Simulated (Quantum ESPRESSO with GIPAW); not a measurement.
## BaF2 (Frankdicksonite): from the crystal structure to its NMR spectrum

Aim: the magnetic shielding of every site in BaF2 (Frankdicksonite).

Solid-state NMR of this phase has given these values. 19F isotropic shift -14.3 ppm, in “NMR parameters in alkali, alkaline earth and rare earth fluorides from first principle calculations” (2011; arXiv:1105.1645). Shifts are on the scales named with the reference lines below.

Main program and level: Quantum ESPRESSO with GIPAW 8.0dev (patched build); DFT, PBEsol, plane-wave PAW (pslibrary 1.0.0 recipes), scalar-relativistic, GIPAW; a patched development version of the program.

Report form: the programs' logs are mostly left out.

**1. The structure**

Symmetry: Fm-3m, No. 225, cubic system. Conventional cell: a = 6.200 Å, b = 6.200 Å, c = 6.200 Å, α = 90.00°, β = 90.00°, γ = 90.00°. Nearest to Ba lie 8 F at 2.68 Å. Nearest to F lie 4 Ba at 2.68 Å. Farther neighbours and most contacts between anions are not listed.

As a file:

```cif
data_structure
_symmetry_space_group_name_H-M 'Fm-3m'
_symmetry_Int_Tables_number 225
_cell_length_a 6.2001
_cell_length_b 6.2001
_cell_length_c 6.2001
_cell_angle_alpha 90.000
_cell_angle_beta 90.000
_cell_angle_gamma 90.000
_cell_volume 238.34
loop_
_atom_site_label
_atom_site_type_symbol
_atom_site_symmetry_multiplicity
_atom_site_Wyckoff_symbol
_atom_site_fract_x
_atom_site_fract_y
_atom_site_fract_z
_atom_site_occupancy
Ba1 Ba 4 a 0.00000 0.00000 0.00000 1
F1 F 8 c 0.25000 0.25000 0.75000 1
```

The cell is an entry of the Crystallography Open Database.

**2. The SCF step**

First the ground state. The response equations take the occupied wavefunctions as exact, so conv_thr is set much tighter than for an energy. No empty states are asked for: the response is solved without them. The mesh has a spacing of 0.36 Å⁻¹ at most. The PAW files were made with ld1.x from the pslibrary 1.0.0 recipes, with GIPAW reconstruction switched on (the recipe of F slightly mended, as the packaged one fails to give a sound file).

Input file scf.in:

```
&control
  calculation = 'scf'
  prefix = 'x'
  outdir = './tmp/'
  pseudo_dir = './'
/
&system
  ibrav = 0
  nat = 3
  ntyp = 2
  ecutwfc = 55
  ecutrho = 330
  nbnd = 12
/
&electrons
  conv_thr = 1.0d-10
  mixing_beta = 0.7
  electron_maxstep = 100
/
ATOMIC_SPECIES
  Ba 137.327 Ba.pbesol-spn-kjpaw_psl.1.0.0-gipaw.UPF
  F 18.998 F.pbesol-n-kjpaw_psl.1.0.0-gipaw.UPF
CELL_PARAMETERS angstrom
  0.00000000 3.10005000 3.10005000
  3.10005000 0.00000000 3.10005000
  3.10005000 3.10005000 0.00000000
ATOMIC_POSITIONS crystal
  Ba 0.00000000 0.00000000 0.00000000
  F 0.75000000 0.75000000 0.75000000
  F 0.25000000 0.25000000 0.25000000
K_POINTS automatic
  5 5 5 0 0 0
```

Run with:

```sh
> mpirun -np 4 pw.x -nk 4 -in scf.in > scf.out
```

Run time: 6.3 s. Hardware: 4 MPI ranks of Arm Neoverse V1, shared host; peak memory 0.44 GiB; 25 s of CPU time.

It converged in 11 cycles to an estimated accuracy of 3e-11 Ry, on 10 irreducible k-points.

**3. Shieldings**

A uniform field breaks periodicity, so gipaw.x applies it as a wave of small q and takes the limit. It solves for the first-order states, builds the induced current and gets the field at each nucleus by Biot–Savart; the PAW spheres add what the smooth waves miss near the nuclei. pawproj makes the reconstruction use the PAW data sets' own projectors.

Input file nmr.in:

```
&inputgipaw
  job = 'nmr'
  prefix = 'x'
  tmp_dir = './tmp/'
  restart_mode = 'from_scratch'
  verbosity = 'low'
  q_gipaw = 0.01
  spline_ps = .true.
  conv_threshold = 1.0d-11
  use_nmr_macroscopic_shape = .false.
  pawproj(1) = .true.
  pawproj(2) = .true.
/
```

Run with:

```sh
> mpirun -np 4 gipaw.x -in nmr.in > nmr.out
```

It took 37 s on 4 MPI ranks; peak memory 0.33 GiB.

The f-sum rule is met to 0.0044 of 24.6 (0.02 %). Converged shieldings require that this miss be small, but a small miss does not prove them. This build smooths some augmentation functions of the files as it reads them, which, it says, moves results; by how much was not measured here.

From the symmetric part of each tensor, with principal values σ11 ≤ σ22 ≤ σ33: σ_iso is their mean, the span is σ33 − σ11 and the skew 3(σ_iso − σ22)/span. (gipaw.x prints an anisotropy in another convention.)

| site | atom no. | atoms in cell | σ_iso (ppm) | span (ppm) | skew |
| --- | --- | --- | --- | --- | --- |
| Ba | 1 | 1 | 5233 | 0 | - |
| F | 2 | 2 | 128.6 | 0.0 | - |

The macroscopic shape term is switched off. For a spherical sample the valence susceptibility of this run would add about 9 ppm to every site, a rough estimate, since the susceptibility converges slowly and lacks part of the PAW terms. Differences within the crystal don't depend on it, but shieldings of different compounds can't be compared to better than a few ppm without it.

Ba and F sit on cubic site symmetry, where the tensor must be isotropic.

**4. Sites, surroundings and shifts**

Spectra are read against a reference compound, and shifts rise as shieldings fall. A slope other than one corrects for the functional's tendency to overstate or understate differences of shielding.

To turn shieldings into shifts, lines fitted to measured solids are used. 19F: δ = (81.4 − σ) / 1.311, zero at CFCl3, fitted to 13 measured values, from BaLiF3, CdF2, InF3, K3YF6, KF, LiF, MgF2, NaF and YF3 and others, with a scatter of 4.9 ppm r.m.s. (this compound left out) (CaF2 and ScF3 fall off this line, as semilocal functionals put their cations' empty d or f shells too low, and are left out), on σ without the shape term. Kinds of site that fitted badly were split off after the misses were seen, so the scatter is that of the points kept.

Covalently bonded atoms count as neighbours within 1.18 times the sum of their radii. Otherwise a cation's neighbours lie within 1.2 times its shortest bond (1.3 for large cations, each anion's radius taken off where they differ), and an anion's are the cations that count it.

| site | atom no. | atoms in cell | surroundings | bonds (Å) | δ_iso (ppm) |
| --- | --- | --- | --- | --- | --- |
| Ba | 1 | 1 | BaF8 | 2.685 | - |
| F | 2 | 2 | bound to Ba4 | 2.685 | -36.0 |

Simulated spectrum, 19F MAS at 40 kHz, 16.4 T (657.3 MHz), lines broadened by 2 ppm; rigid lattice, with dipolar and J couplings left out: a single narrow line at -36.0 ppm.

**5. Comparison with the measured values**

| quantity | site | measured | calculated | difference |
| --- | --- | --- | --- | --- |
| 19F isotropic shift (ppm) | F | -14.3 | -36.0 | -21.7 |

**6. Results**

| Item | Value |
| --- | --- |
| 19F shift | -36.0 ppm |
| 137Ba shielding without shape term | 5233 ppm |

**Reading.** 19F has one site (bound to Ba4), with isotropic shift -36.0 ppm. Verdict on the shifts: 19F poor, missed by 21.7 ppm at most, 4.4 times the scatter of its line. No sound run at another cutoff or mesh is at hand, so convergence rests on the f-sum rule and on experience with these files. Spin-orbit coupling is missing, which matters for Ba. The scalar-relativistic files are used with non-relativistic response operators, which weighs most on the heavy atoms' own shieldings. This build of gipaw.x prints that it is not audited and that its numbers are no references by themselves. It also reports spline_ps as false although the input sets it; why was not traced.

[Logs are printed without paths, hosts, clocks, repeated set-up lines and the standing remarks that a program may print on its own settings, such as how far it seeks lower states.]

[Hosts, paths, dates, database ids (printed as entryN), source tags and the programs' standing remarks are cut or masked in the printed files.]

[Where no reference line passes its bar on scatter, no shift is given, so a measured shift of this compound may stand uncompared.]
